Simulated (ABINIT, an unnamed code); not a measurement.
# LiCl (Fm-3m): bands and cutoff in G0W0 with ABINIT, part 2 of 2

What does each rung of G0W0 on LiCl (Fm-3m) buy?

ABINIT 10.8.3.22 (patched build); LDA and many-body steps on it, plane waves. Known limits of the many-body steps: not at the basis limit; coarse k mesh.

So far. Step 3 (Screening, 4×4×4 mesh, 24 bands, screening to 76.2 eV): Local fields lower ε∞ by 15 %. On a Γ-centred mesh this coarse the value itself is usually too large, while a short band sum pulls it down. Step 4 (24 bands, 76.2 eV): The gap on the mesh goes from 5.99 eV to 8.81 eV, a correction of +2.82 eV.

The database entry behind the starting cell differs from later determinations by our own check (0.1 to 0.3 % short, probably kX units), so it need not match the best structure at ambient conditions.

## (6) 68 bands, 141.5 eV

This step: G0W0 on LDA, plane waves, norm-conserving pseudopotentials.

Contents of run.abi:

```
acell 3*1.0 Angstrom
rprim 
  0.000000000000 2.564770000000 2.564770000000
  2.564770000000 0.000000000000 2.564770000000
  2.564770000000 2.564770000000 -0.000000000000
ntypat 2
znucl 3 17
natom 2
typat 1 2
xred 
  0.000000000000 0.000000000000 0.000000000000
  0.500000000000 0.500000000000 0.500000000000
pp_dirpath "pseudos"
pseudos "Li.upf, Cl.upf"
ecut 33
ngkpt 4 4 4
nshiftk 1
shiftk 0 0 0
kptopt 1
chksymbreak 0
istwfk *1
occopt 1
irdwfk 1
optdriver 4
nband 68
gwcalctyp 0
ecutsigx 33
symsigma 1
nkptgw 1
kptgw 
  0.0000000000 0.0000000000 0.0000000000
bdgw 
  3 9
ecuteps 5.2
irdscr 1
ppmodel 1
indata_prefix "in"
outdata_prefix "out"
tmpdata_prefix "tmp"
```

Started as:

```bash
$ abinit run.abi > log
```

Numbers of over 12 decimals in the logs are rounded to 6 here.

Output:

```text
.Version 10.8.3.22 of ABINIT. v10.8.2 released Aug 2026.

 Symmetries : space group Fm -3 m (#225); Bravais cF (face-center cubic)
[... echo of the input left out ...]
== DATASET  1 ==================================================================
-   mpi_nproc: 1, omp_nthreads: -1 (-1 if OMP is not activated)

--- !DatasetInfo
iteration_state: {dtset: 1, }
dimensions: {natom: 2, nkpt: 8, mband: 68, nsppol: 1, nspinor: 1, nspden: 1, mpw: 2085, }
cutoff_energies: {ecut:  33.0, pawecutdg:  -1.0, }
electrons: {nelect:   1.00000000E+01, charge:   0.00000000E+00, occopt:   1.00000000E+00, tsmear:   1.00000000E-02, }

 SIGMA: Calculation of the GW corrections

 Based on a program developped by R.W. Godby, V. Olevano, G. Onida, and L. Reining.
 Incorporated in ABINIT by V. Olevano, G.-M. Rignanese, and M. Torrent.
.Using double precision arithmetic ; gwpc =  8

[... cell and pseudopotentials left out ...]
--------------------------------------------------------------------------------

 ==== K-mesh for the wavefunctions ====
 Number of points in the irreducible wedge :     8
[... list of points left out ...]
 Together with 48 symmetry operations and time-reversal symmetry
 yields    64 points in the full Brillouin Zone.

 ==== Q-mesh for screening function ====
 Number of points in the irreducible wedge :     8
[... list of points left out ...]
 Together with 48 symmetry operations and time-reversal symmetry
 yields    64 points in the full Brillouin Zone.

 vcoul_init : cutoff-mode = AUXILIARY_FUNCTION
 q-points for optical limit:   1
     1)      0.000010    0.000020    0.000030
 setmesh: FFT mesh size selected  =    36x   36x   36
          total number of points  =        46656

 Number of electrons calculated from density =   10.0000; Expected =   10.0000
[...]
number of q-points in BZ                           64
 number of frequencies for dSigma/dE                 9
 frequency step for dSigma/dE [eV]                0.25
 number of omega for Sigma on real axis              0
 max omega for Sigma on real axis  [eV]           0.00
 zcut for avoiding poles [eV]                     0.10

 EPSILON^-1 parameters (SCR file):
 dimension of the eps^-1 matrix on file            137
 dimension of the eps^-1 matrix used               137
 number of plane-waves for wavefunctions          2085
 number of bands                                    68
 number of q-points in IBZ                           8
 number of frequencies                               2
 number of real frequencies                          1
 number of imag frequencies                          1

 matrix elements of self-energy operator (all in [eV])

 Perturbative Calculation

--- !SelfEnergy_ee
iteration_state: {dtset: 1, }
kpoint     : [   0.000,    0.000,    0.000, ]
spin       : 1
KS_gap     :    5.989
QP_gap     :    8.883
Delta_QP_KS:    2.894
data: !SigmaeeData |
     Band     E0 <VxcDFT>   SigX SigC(E0)      Z dSigC/dE  Sig(E)    E-E0       E
        3   0.082 -14.528 -18.906   2.214   0.801  -0.249 -16.261  -1.733  -1.650
        4   0.082 -14.528 -18.906   2.214   0.801  -0.249 -16.261  -1.733  -1.650
        5   0.082 -14.528 -18.906   2.214   0.801  -0.249 -16.261  -1.733  -1.650
        6   6.071  -9.728  -4.830  -3.519   0.843  -0.187  -8.566   1.162   7.233
        7  11.664  -9.876  -4.327  -3.728   0.832  -0.201  -8.360   1.516  13.180
        8  11.664  -9.876  -4.327  -3.728   0.832  -0.201  -8.360   1.516  13.180
        9  11.664  -9.876  -4.327  -3.728   0.832  -0.201  -8.360   1.516  13.180

== END DATASET(S) ==============================================================
================================================================================

 -outvars: echo values of variables after computation  --------
           etotal      0.0000000000E+00
            nband          68
             nkpt           8
          spgroup         225
 [... the other variables as echoed above ...]

 Calculation completed.
```

Numbers from this step:

| Quantity | Value |
| --- | --- |
| G0W0 gap on the points computed | 8.883 eV |
| starting gap on the mesh | 5.989 eV |
| k of the valence top | 0, 0, 0 |
| k of the conduction bottom | 0, 0, 0 |
| Z at the valence top | 0.801 |
| Z at the conduction bottom | 0.843 |
| least direct G0W0 gap on the computed points | 8.883 eV |

Against G0W0 in ABINIT (4×4×4 mesh, 24 bands, screening to 76.2 eV, Godby-Needs plasmon pole), the gap moves by +0.074 eV.

## (7) Screening, 4×4×4 mesh, 160 bands, screening to 217.7 eV

This step: RPA screening on LDA, plane waves, norm-conserving pseudopotentials.

Changes to run.abi since step 6:

```diff
@@ -23,15 +23,8 @@
 irdwfk 1
-optdriver 4
-nband 68
-gwcalctyp 0
-ecutsigx 33
-symsigma 1
-nkptgw 1
-kptgw 
-  0.0000000000 0.0000000000 0.0000000000
-bdgw 
-  3 9
-ecuteps 5.2
-irdscr 1
-ppmodel 1
+optdriver 3
+nband 160
+ecuteps 8
+inclvkb 2
+awtr 1
+symchi 1
 indata_prefix "in"
```

Started as:

```bash
$ abinit run.abi > log
```

Output:

```text
.Version 10.8.3.22 of ABINIT. v10.8.2 released Aug 2026.

 Symmetries : space group Fm -3 m (#225); Bravais cF (face-center cubic)
[... echo of the input left out ...]
== DATASET  1 ==================================================================
-   mpi_nproc: 1, omp_nthreads: -1 (-1 if OMP is not activated)

--- !DatasetInfo
iteration_state: {dtset: 1, }
dimensions: {natom: 2, nkpt: 8, mband: 160, nsppol: 1, nspinor: 1, nspden: 1, mpw: 2085, }
cutoff_energies: {ecut:  33.0, pawecutdg:  -1.0, }
[...]
--------------------------------------------------------------------------------
[... chi0 elements left out ...]
 For q-point:  0.000010 0.000020 0.000030
  dielectric constant =   2.9958
  dielectric constant without local fields =   3.5129

  Average fulfillment of the sum rule on Im[epsilon] for q-point    1 :     86.94  [%]
[... wings left out ...]
  q-point number  2        q = ( 0.250000, 0.000000, 0.000000) [r.l.u.]
--------------------------------------------------------------------------------
[... chi0 elements left out ...]
  Average fulfillment of the sum rule on Im[epsilon] for q-point    2 :     90.30  [%]

 [... 6 further q-points ...]
```

Numbers from this step:

```
ε∞ with local fields, on this mesh, along the program's q direction : 2.996
the same without local fields                                       : 3.513
plasma frequency                                                    : 20.21 eV
plane waves in the screening matrix                                 : 259
```

## (8) 160 bands, 217.7 eV

This step: G0W0 on LDA, plane waves, norm-conserving pseudopotentials.

Changes to run.abi since step 7:

```diff
@@ -23,8 +23,15 @@
 irdwfk 1
-optdriver 3
+optdriver 4
 nband 160
+gwcalctyp 0
+ecutsigx 33
+symsigma 1
+nkptgw 1
+kptgw 
+  0.0000000000 0.0000000000 0.0000000000
+bdgw 
+  3 9
 ecuteps 8
-inclvkb 2
-awtr 1
-symchi 1
+irdscr 1
+ppmodel 1
 indata_prefix "in"
```

Started as:

```bash
$ abinit run.abi > log
```

Output:

```text
.Version 10.8.3.22 of ABINIT. v10.8.2 released Aug 2026.

 Symmetries : space group Fm -3 m (#225); Bravais cF (face-center cubic)
[... echo of the input left out ...]
== DATASET  1 ==================================================================
-   mpi_nproc: 1, omp_nthreads: -1 (-1 if OMP is not activated)

--- !DatasetInfo
iteration_state: {dtset: 1, }
dimensions: {natom: 2, nkpt: 8, mband: 160, nsppol: 1, nspinor: 1, nspden: 1, mpw: 2085, }
cutoff_energies: {ecut:  33.0, pawecutdg:  -1.0, }
[...]
7  11.664  -9.876  -4.327  -3.898   0.830  -0.205  -8.505   1.371  13.035
        8  11.664  -9.876  -4.327  -3.898   0.830  -0.205  -8.505   1.371  13.035
        9  11.664  -9.876  -4.327  -3.898   0.830  -0.205  -8.505   1.371  13.035

== END DATASET(S) ==============================================================
================================================================================

 -outvars: echo values of variables after computation  --------
           etotal      0.0000000000E+00
            nband         160
             nkpt           8
          spgroup         225
 [... the other variables as echoed above ...]

 Calculation completed.
```

This step gave:

```
G0W0 gap on the points computed              : 8.987 eV
starting gap on the mesh                     : 5.989 eV
k of the valence top                         : 0, 0, 0
k of the conduction bottom                   : 0, 0, 0
least direct G0W0 gap on the computed points : 8.987 eV
```

Against G0W0 in ABINIT (4×4×4 mesh, 68 bands, screening to 141.5 eV, Godby-Needs plasmon pole), the gap moves by +0.104 eV.

## (9) The runs together

| run | mesh | bands | screening cutoff (eV) | DFT gap (eV) | gap on the mesh (eV) | direct (eV) | ε∞ used |
| --- | --- | --- | --- | --- | --- | --- | --- |
| 24 bands, 76.2 eV | 4×4×4 | 24 | 76.2 | 5.989 | 8.809 | 8.809 | 2.99 |
| 68 bands, 141.5 eV | 4×4×4 | 68 | 141.5 | 5.989 | 8.883 | 8.883 | 3.00 |
| 160 bands, 217.7 eV | 4×4×4 | 160 | 217.7 | 5.989 | 8.987 | 8.987 | 3.00 |

## (10) Summary of results

```json
{"24 bands, 76.2 eV": "8.809 eV", "68 bands, 141.5 eV": "8.883 eV", "160 bands, 217.7 eV": "8.987 eV", "known limits": "not at the basis limit; coarse k mesh"}
```

From the first rung to the last the gap moves by +0.18 eV. The steps are not yet shrinking, so no limit is drawn. In the G0W0 runs levels were corrected at 1 k point alone, so a gap called «on the mesh» is the least over those, and an edge elsewhere would be missed. The 4×4×4 mesh is coarse for this cell, which bears on the long-range parts of exchange and screening.

[Paths, hosts, dates, memory and timing lines, banners, echoed tables and standing remarks are left out of the program output.]

[Logs are printed without paths, hosts, clocks, repeated set-up lines and the standing remarks that a program may print on its own settings, such as how far it seeks lower states.]

[Runs of the session that timed out or met a known fault of the program may be left out.]

[Hosts, paths, dates, database ids (printed as entryN), source tags and the programs' standing remarks are cut or masked in the printed files.]

[G0W0 gaps are taken among the corrected bands and points alone; a level outside them can change the order at an edge.]

[Where the unnamed code stands beside ABINIT at settings called matched, ABINIT's density can come from a denser mesh and the files from another edition; pairs whose starting gaps differed by over 0.03 eV were left out, so agreement reads better than it is.]
